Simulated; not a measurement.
# Charge state 0 of Hf_Mg in MgO (Fm-3m), part 2 of 2

How does the lattice of MgO (Fm-3m) respond to Hf_Mg at charge 0, and which states lie at the filling edge? The model is a cell of 54 host atoms with 1 Mg taken out and 1 Hf put in.

Plane-wave PAW DFT, r2SCAN; relaxation and single points of a defect supercell.

So far: The starting structure; Relaxing the atoms, r2SCAN.

## Step 3: Levels and charges at this geometry

Level of this step: plane-wave PAW DFT, r2SCAN; single point of a neutral defect supercell on the structure relaxed with r2SCAN; PAW set soft_1.

The relaxed structure is kept and the sampling changed to a 2×2×2 shifted mesh. This run also reports how far each state near the gap is spread, and the spin density at the nuclei.

The sampling is now a 2×2×2 shifted mesh.

Input file q0_M2.point/input.yaml:

```yaml
crystal:
  checkpoint: "../q0_M2.relax.run"
  host: checkpoint
basis:
  ecutwfc: 500
  xc_grid: 2
hamiltonian:
  xc: r2scan
  pseudopotentials: { kind: paw, paw: { folder: soft_1 } }
kpoints:
  mp_grid: { grid: [2, 2, 2], shift: [0.5, 0.5, 0.5] }
magnetization:
  spin_polarized: true
  initial_magnetization: 2
  spin_locking: { lock_magnetization: hard }
scf:
  occupations: { method: fermi_dirac, width: 0.01 }
  max_iter: 100
output:
  forces: true
  eigenvalues: true
  charged_corrections:
    epsilon: 3.24
    static_epsilon: 10.37
    defect_position: [0.666667, 0.666667, 0.333333]
  eigenstates: { localisation: true }
  populations: true
  efg: {}
  band_densities: [{ bands: [v1, v1] }, { bands: [c1, c1] }]
  write_density: true
  write_potential: true
  volumetric_format: npy
  elf: true
checkpoint:
  read: "../q0_M2.relax.run"
  write: "../q0_M2.point.run"
  compress: false
  write_wavefunctions: false
  write_every: 100000
```

On the command line:

```
dft run input.yaml --threads 4 --pin off --max-ram 7536MiB --backend cpu --events-out ev --progress --plain --runs-dir out
```

Numbers of over 12 decimals in the logs are rounded to 6 here.

Output:

```text
[...]
crystal.checkpoint: the structure is that of <dir>, a `relax` run, at its step 9: its result, under r2scan at a charge of 0 e; 54 atoms read, 0 with a starting moment; crystal.structure_sha256 for this input is
Hf: output.efg is read without spin–orbit coupling, which moves field gradients at and beside such atoms by some per cent and up to a factor of two; PAW files take it under magnetization.noncollinear and magnetization.spin_orbit
[...]
Crystal: 54 atoms, lattice volume = 502.776 Å³
Basis set: ecut = 500 eV, 12675 PW (Γ), exchange–correlation on 144×144×144 points (8 copies of the dense FFT grid, shifted against one another)
Bands: 279, of which v1, the nominal top of the filled ones, is band 224 counted from 1 (223 counted from 0)
Symmetry: 1 space group operations
[...]
k-points: 4 of 8 (time reversal used)
[...]
Stability of the state it starts from, as read at its close in the collinear treatment: not read, because the mixer in use, unlike msr1, does not test its closes by its own steps (another_mixer); its run was given moments
Starting moments: Σ|m| = 2 μB on 54 of 54 sites; this step starts from the density that it was given
[...]
SCF iter  10: F=-81257.253056 eV  HF=-81257.253056 eV  |F-HF|=5.21e-9  |Δ(HF+E_count)|=   1.54e-7  Δρ=1.91e-6 (↑1.91e-6 ↓1.90e-6)  dr2=4.36e-8  dr2_τ=4.95e-10  dr2_m=6.51e-10  M=2.000 μB ∫|m|=2.067 μB  ethr=2.23e-11  ⟨swp⟩=11.5  Hψ=16659  notcnv=0
SCF 1 converged in 10 iterations: F = -81257.253056 eV  dr2 = 4.36e-8
[...]
this state was not tested for a lower state beside it, because the mixer in use, unlike msr1, does not test its closes by its own steps (another_mixer; see scf.mixing.algorithm and scf.lower_state_search)
SCF converged after 10 iterations
Magnetization: 2.0000 μB (225.0000 up, 223.0000 down)
Absolute magnetization: 2.0837 μB (∫|ρ↑−ρ↓|, with the PAW one-centre terms)
[...]
Per-site moments (μB) at R_I (Å): [(0.000290107, 0.831794), (0.000950307, 0.859239), (0.000382864, 0.864004), [... 51 left out ...]
Free energy (F): -81257.253056 eV
[...]
Internal energy: -81257.253056 eV  (E = F + TS)
E sigma→0 (E₀):  -81257.253056 eV
Fermi energy:    14.108789 (↑ 14.117990, ↓ 11.266755) eV
[...]
--- Forces (eV/Å), atoms counted from 1 ---
  atom   1  Mg     0.00343905     0.01287486    -0.04531793
  atom   2  O      0.00287773    -0.00914315     0.00293641
  [... 12 atoms left out ...]
  atom  15  Mg     0.00059749    -0.05538179    -0.05938465
  [... 12 atoms left out ...]
  atom  28  O     -0.00777774    -0.04910646    -0.20753892
  [... 3 atoms left out ...]
  atom  32  O     -0.02112547    -0.23472798    -0.05211680
  atom  33  Mg    -0.00101990     0.05103712     0.05916604
  atom  34  O      0.10584491    -0.00106931    -0.00765372
  [... 9 atoms left out ...]
  atom  44  O     -0.10882043    -0.00269825     0.01050465
  [... 1 atom left out ...]
  atom  46  O      0.01854370     0.23451610     0.04684058
  [... 3 atoms left out ...]
  atom  50  O      0.01164991     0.04987260     0.20751332
  atom  51  Hf    -0.00122016    -0.00053913     0.00498837
  [... 1 atom left out ...]
  atom  53  Mg    -0.05195225    -0.03384496    -0.00245961
  [... 1 atom left out ...]
  max |Σ_I F_I| component: 2.09e-2 eV/Å
--- PAW observables at the nuclei: V_zz in 10²¹ V/m², potentials from the cell's mean, atoms counted from 1 ---
  [... 28 lines on atoms farther from the defect left out ...]
  atom  15  Mg V_zz =    -0.596889   η = 0.3124   by run symmetry: allowed
            electrostatic potential = -1106.029317 V   contact ρ = 7811.433396 e/Å³   contact ρ_s (e/Å³): all electrons +0.075324, valence +0.076709
  [... 24 lines on atoms farther from the defect left out ...]
  atom  28  O  V_zz =    -1.030441   η = 0.0312   by run symmetry: allowed
[...]
atom  32  O  V_zz =    -1.083697   η = 0.1920   by run symmetry: allowed
[...]
atom  33  Mg V_zz =    -0.598846   η = 0.3463   by run symmetry: allowed
[...]
atom  34  O  V_zz =    +1.525584   η = 0.7550   by run symmetry: allowed
[...]
atom  44  O  V_zz =    +1.524337   η = 0.7537   by run symmetry: allowed
[...]
atom  46  O  V_zz =    -1.067780   η = 0.1882   by run symmetry: allowed
[...]
atom  50  O  V_zz =    -1.017505   η = 0.0287   by run symmetry: allowed
[...]
atom  51  Hf V_zz =   -14.861776   η = 0.2882   by run symmetry: allowed
[...]
atom  53  Mg V_zz =    +0.204374   η = 0.5480   by run symmetry: allowed
[...]
--- Band table (eV; the first three rows and the last of 8) ---
[...]
[... further k-points left out ...]
--- Löwdin populations: 54 sites ---
  site symbol       q [e]    m [muB]
     0     Mg      8.4335     0.0004
     1      O      7.4255     0.0007
  [... 12 atoms left out ...]
    14     Mg      8.4247     0.0009
  [... 12 atoms left out ...]
    27      O      7.2584     0.0366
  [... 3 atoms left out ...]
    31      O      7.2557     0.0356
    32     Mg      8.4248     0.0011
    33      O      7.2470     0.0269
  [... 9 atoms left out ...]
    43      O      7.2470     0.0268
  [... 1 atom left out ...]
    45      O      7.2560     0.0352
  [... 3 atoms left out ...]
    49      O      7.2586     0.0361
    50     Hf     25.7107     1.6384
  [... 1 atom left out ...]
    52     Mg      8.4254     0.0024
  [... 1 atom left out ...]
  spilling = 0.008169 (of n_electrons = 448.000000)
--- Band densities, each state counted as filled ---
  window                                       electrons  max residual (eV)  cut levels
  bands: [v1, v1]                    1.000000 + 1.000000             3.2e-5           0
  bands: [c1, c1]                    1.000000 + 1.000000             2.6e-5           0
```

Run time: 2.9 min. Hardware: 4 threads of Intel Xeon Platinum 8175M at 2.50GHz (Skylake/Cascade Lake), shared host; peak memory 4.1 GiB.

Under r2SCAN at a 2×2×2 shifted mesh the largest force component on this structure is 0.23 eV/Å, so it isn't at rest in these settings.

States next to the filling edge at the first k-point, on the run's own zero (eigenstates.tsv). The participation number counts the atoms that a state is spread over, of 54; bands count from 0.

| spin | band | energy (eV) | occupation | participation | largest share on | share |
| --- | --- | --- | --- | --- | --- | --- |
| down | 217 | 7.686 | 1.00 | 22.7 | O14 | 0.08 |
| down | 218 | 7.754 | 1.00 | 30.8 | O20 | 0.05 |
| down | 219 | 7.844 | 1.00 | 29.0 | O14 | 0.05 |
| down | 220 | 7.851 | 1.00 | 29.2 | O14 | 0.05 |
| down | 221 | 8.149 | 1.00 | 29.9 | O20 | 0.04 |
| down | 222 | 8.167 | 1.00 | 29.5 | O24 | 0.05 |
| down | 223 | 14.365 | 0.00 | 53.5 | Mg33 | 0.02 |
| down | 224 | 15.132 | 0.00 | 3.3 | Hf51 | 0.53 |
| down | 225 | 15.667 | 0.00 | 3.8 | Hf51 | 0.49 |
| down | 226 | 15.802 | 0.00 | 3.9 | Hf51 | 0.49 |
| down | 227 | 16.315 | 0.00 | 52.3 | Hf51 | 0.03 |
| up | 219 | 7.826 | 1.00 | 28.2 | O14 | 0.05 |
| up | 220 | 7.836 | 1.00 | 29.0 | O14 | 0.06 |
| up | 221 | 8.132 | 1.00 | 29.6 | O20 | 0.04 |
| up | 222 | 8.152 | 1.00 | 29.7 | O24 | 0.05 |
| up | 223 | 13.670 | 1.00 | 4.7 | Hf51 | 0.44 |
| up | 224 | 13.767 | 1.00 | 3.2 | Hf51 | 0.54 |
| up | 225 | 14.382 | 0.00 | 33.1 | Hf51 | 0.12 |
| up | 226 | 14.669 | 0.00 | 3.1 | Hf51 | 0.55 |
| up | 227 | 16.186 | 0.00 | 48.7 | Hf51 | 0.04 |
| up | 228 | 16.729 | 0.00 | 44.8 | Hf51 | 0.05 |
| up | 229 | 16.881 | 0.00 | 47.0 | Hf51 | 0.04 |

Under r2SCAN at the first k-point of a 2×2×2 shifted mesh, the highest filled state is spin up, spread over 3 of 54 atoms, and the lowest empty one, 0.60 eV above it, is spin down, spread over 54 of 54 atoms.

Löwdin populations of the atoms near the centre, and their excess over far atoms of the same element, which can also hold differences between inequivalent host sites (the log counts sites from 0):

| atom | distance from the centre (Å) | electrons | excess |
| --- | --- | --- | --- |
| Hf51 | 0.01 | 25.711 | - |
| O34 | 2.19 | 7.247 | -0.178 |
| O44 | 2.19 | 7.247 | -0.178 |
| O46 | 2.20 | 7.256 | -0.169 |
| O50 | 2.21 | 7.259 | -0.167 |
| O32 | 2.21 | 7.256 | -0.170 |
| O28 | 2.22 | 7.258 | -0.167 |
| Mg15 | 2.96 | 8.425 | -0.011 |

The largest moments in the atoms' spheres: Hf51 0.59, O28 0.04, O50 0.04, O32 0.04, O46 0.04, O34 0.03 μB.

Isotropic hyperfine couplings from the contact spin densities (Fermi contact term with core polarisation, no dipolar part), the largest:

| atom | isotope | distance from the centre (Å) | contact spin density (e/Å³) | A (MHz) |
| --- | --- | --- | --- | --- |
| Hf51 | 177Hf | 0.01 | -1.03 | -13.8 |
| O28 | 17O | 2.22 | 0.295 | -13.2 |
| O50 | 17O | 2.21 | 0.289 | -13.0 |
| O32 | 17O | 2.21 | 0.289 | -13.0 |
| O46 | 17O | 2.20 | 0.284 | -12.7 |
| O34 | 17O | 2.19 | 0.277 | -12.5 |
| O44 | 17O | 2.19 | 0.277 | -12.4 |
| O16 | 17O | 3.64 | 0.141 | -6.3 |
| O26 | 17O | 3.64 | 0.139 | -6.2 |
| O8 | 17O | 3.63 | 0.135 | -6.0 |

Spin density in the ac plane at fractional y = 0.667, through the centre, with atoms of Mg and Hf within 0.45 Å of it.

Values in e/Å³, 13 rows by 16 columns, each cell a mean:
```
0.00 0.00 0.00 0.00 0.00 0.00 0.00 0.00 0.00 0.00 0.00 0.00 0.00 0.00 0.00 0.00
0.00 0.00 0.00 0.00 0.00 0.00 0.00 0.00 0.00 0.00 0.00 0.00 0.00 0.00 0.00 0.00
0.00 0.00 0.00 0.00 0.00 0.00 0.00 0.00 0.00 0.00 0.00 0.00 0.00 0.00 0.00 0.00
0.00 0.00 0.00 0.00 0.00 0.00 0.00 0.00 0.00 0.00 0.00 0.00 0.00 0.00 0.00 0.00
0.00 0.00 0.00 0.00 0.00 0.00 0.00 0.00 0.00 0.00 0.00 0.00 0.00 0.00 0.00 0.00
0.00 0.00 0.00 0.00 0.00 0.00 0.00 0.01 0.00 0.00 0.00 0.01 0.00 0.00 0.00 0.00
0.00 0.00 0.00 0.00 0.00 0.00 0.01 0.04 0.05 0.02 0.03 0.04 0.02 0.00 0.00 0.00
0.00 0.00 0.00 0.00 0.00 0.00 0.02 0.06 0.17 0.17 0.08 0.20 0.11 0.03 0.01 0.00
0.00 0.00 0.00 0.00 0.00 0.00 0.01 0.04 0.14 0.26 0.10 0.15 0.25 0.09 0.02 0.00
0.00 0.00 0.00 0.00 0.00 0.00 0.00 0.01 0.05 0.16 0.18 0.07 0.22 0.13 0.04 0.01
0.00 0.00 0.00 0.00 0.00 0.00 0.00 0.00 0.01 0.03 0.05 0.02 0.03 0.05 0.03 0.01
0.00 0.00 0.00 0.00 0.00 0.00 0.00 0.00 0.00 0.00 0.01 0.00 0.00 0.00 0.01 0.00
0.00 0.00 0.00 0.00 0.00 0.00 0.00 0.00 0.00 0.00 0.00 0.00 0.00 0.00 0.00 0.00
```
Columns run along a (8.9 Å), rows up along c (8.9 Å). Atoms in or near the plane, at fractional coordinates: Mg at (0.00, 0.00), Mg at (0.00, 0.33), Mg at (0.00, 0.67), Mg at (0.33, 0.00), Mg at (0.33, 0.33), Mg at (0.33, 0.67), Mg at (0.67, 0.00), Hf at (0.67, 0.33), Mg at (0.67, 0.67).

Valence density in the ac plane at fractional y = 0.667, through the centre, with atoms of Mg and Hf within 0.45 Å of it. It is the smooth field of the valence electrons, not physical close to the nuclei.

Ten steps, logarithmic in the rise over the least value, from '_' (0 e/Å³) to '@' (46 e/Å³), each cell a mean:
```
%%**::________==####--________--####++________..++
====..__________::==::__________::==--__________..
__________________________________________________
__________________________________________________
__________________________________________________
____________..::..____________..::____________....
++..________--****--__________++**==__________--**
%%++________::##%%##..________++%%%%==________==##
%%**::________==####--________::**##++________..++
----..__________::--..__________..----__________..
__________________________________________________
__________________________________________________
____________________________....__________________
______________....________..::====::..________....
++..________::++**--______..--##%%**--________==**
%%++________::##%%##::____..--##@@@@**::______==%%
%%**::________==####--______..++%%@@##--..____..++
----..__________::==::________::==**++--..______..
________________________________..::::..__________
__________________________________________________
__________________________________________________
______________....____________....______________..
++..________::****--__________++**==__________--**
%%++..______::##%%##..________**%%##--________--##
```
Columns run along a (8.9 Å), rows up along c (8.9 Å). Atoms in or near the plane, at fractional coordinates: Mg at (0.00, 0.00), Mg at (0.00, 0.33), Mg at (0.00, 0.67), Mg at (0.33, 0.00), Mg at (0.33, 0.33), Mg at (0.33, 0.67), Mg at (0.67, 0.00), Hf at (0.67, 0.33), Mg at (0.67, 0.67).

ELF in the ac plane at fractional y = 0.667, through the centre, with atoms of Mg and Hf within 0.45 Å of it. It is the smooth field of the valence electrons, not physical close to the nuclei.

Values, 13 rows by 16 columns, each cell a mean:
```
0.24 0.20 0.08 0.15 0.12 0.23 0.25 0.06 0.15 0.11 0.21 0.28 0.09 0.13 0.13 0.16
0.07 0.07 0.08 0.25 0.19 0.06 0.08 0.07 0.19 0.25 0.08 0.08 0.06 0.14 0.27 0.13
0.08 0.24 0.19 0.07 0.08 0.06 0.19 0.25 0.09 0.07 0.06 0.13 0.26 0.13 0.07 0.07
0.19 0.11 0.16 0.06 0.26 0.22 0.11 0.16 0.09 0.18 0.25 0.16 0.14 0.14 0.09 0.27
0.22 0.18 0.07 0.09 0.17 0.21 0.26 0.05 0.10 0.10 0.23 0.27 0.09 0.09 0.08 0.22
0.12 0.08 0.09 0.27 0.16 0.09 0.10 0.06 0.19 0.17 0.08 0.12 0.05 0.17 0.27 0.10
0.08 0.19 0.13 0.12 0.13 0.07 0.13 0.17 0.11 0.11 0.11 0.14 0.15 0.09 0.14 0.10
0.12 0.16 0.21 0.06 0.18 0.17 0.10 0.23 0.31 0.60 0.66 0.46 0.26 0.15 0.07 0.21
0.21 0.13 0.07 0.06 0.22 0.18 0.23 0.12 0.27 0.62 0.83 0.80 0.47 0.21 0.10 0.25
0.21 0.13 0.10 0.22 0.11 0.18 0.20 0.06 0.21 0.31 0.58 0.70 0.53 0.26 0.18 0.10
0.08 0.13 0.10 0.18 0.17 0.07 0.12 0.11 0.11 0.17 0.14 0.12 0.11 0.13 0.18 0.10
0.08 0.24 0.23 0.06 0.10 0.09 0.16 0.29 0.10 0.07 0.10 0.09 0.21 0.14 0.05 0.11
0.22 0.11 0.11 0.06 0.26 0.21 0.16 0.10 0.07 0.19 0.24 0.21 0.08 0.10 0.08 0.28
```
Columns run along a (8.9 Å), rows up along c (8.9 Å). Atoms in or near the plane, at fractional coordinates: Mg at (0.00, 0.00), Mg at (0.00, 0.33), Mg at (0.00, 0.67), Mg at (0.33, 0.00), Mg at (0.33, 0.33), Mg at (0.33, 0.67), Mg at (0.67, 0.00), Hf at (0.67, 0.33), Mg at (0.67, 0.67).

From the caveats of place-levels on the r2SCAN run of this state at a 2×2×2 shifted mesh, each cut to its opening words:

- charge 0 (2 μB): its alignment with the host at atomic sites is doubtful: the cell is too small to show whether the defect's potential has decayed: take a larger one
- charge 0 (2 μB): flagged: stability check not made

## Step 4: Results

```
charge                                                                 : 0
total moment                                                           : 2.00 μB, locked in the input
energy gained in the first finished relaxation of this state as set up : 1.24 eV, from the randomly displaced start
largest displacement from the ideal sites                              : 0.14 Å
neighbours of Hf51                                                     : O 2.19, O 2.19, O 2.21, O 2.21, O 2.21, O 2.21 Å
move of Hf51 off its site                                              : 0.00 Å
highest filled state at the first k-point                              : spin up, spread over 3 of 54 atoms
lowest empty state at the first k-point                                : 0.60 eV above it, spin down, spread over 54 of 54 atoms
```

In words: At charge 0 the cell relaxes by 1.24 eV from its start (a figure that depends in part on that start) in its first finished relaxation; after the last one (r2SCAN) atoms stand up to 0.14 Å from the ideal sites; at the first k-point the highest filled state is spread over 3 of 54 atoms and the lowest empty one lies 0.60 eV above it. place-levels (r2SCAN) holds charge 0 at 2 μB (lowest) and 0 μB (0.67 eV over the lowest), and puts (+1/0) at 5.56 eV and (0/−1) at 5.68 eV (with band filling) above the valence top, with a gap of 5.68 eV. The energy fell by 1.236 eV from the randomly displaced start; against the sites as typed, O28 ends farthest off, by 0.14 Å, once the mean shift is taken out. Keep in mind: the images are only 8.9 Å apart; r2SCAN makes the gap too small and tends to spread out bound carriers; spin–orbit coupling, which can matter with heavy atoms, is left out; force components of up to 0.23 eV/Å remain in a run at the final settings.

[Logs are printed without paths, hosts, clocks, repeated set-up lines and the standing remarks that a program may print on its own settings, such as how far it seeks lower states.]

[Hosts, paths, dates, database ids (printed as entryN), source tags and the programs' standing remarks are cut or masked in the printed files.]

[A defect's name tells the site on which it was built; relaxed atoms can leave that site.]

[For some hosts the program warned that the k-mesh of the response run may be too coarse for force constants and the static dielectric constant; such warnings are not shown here.]
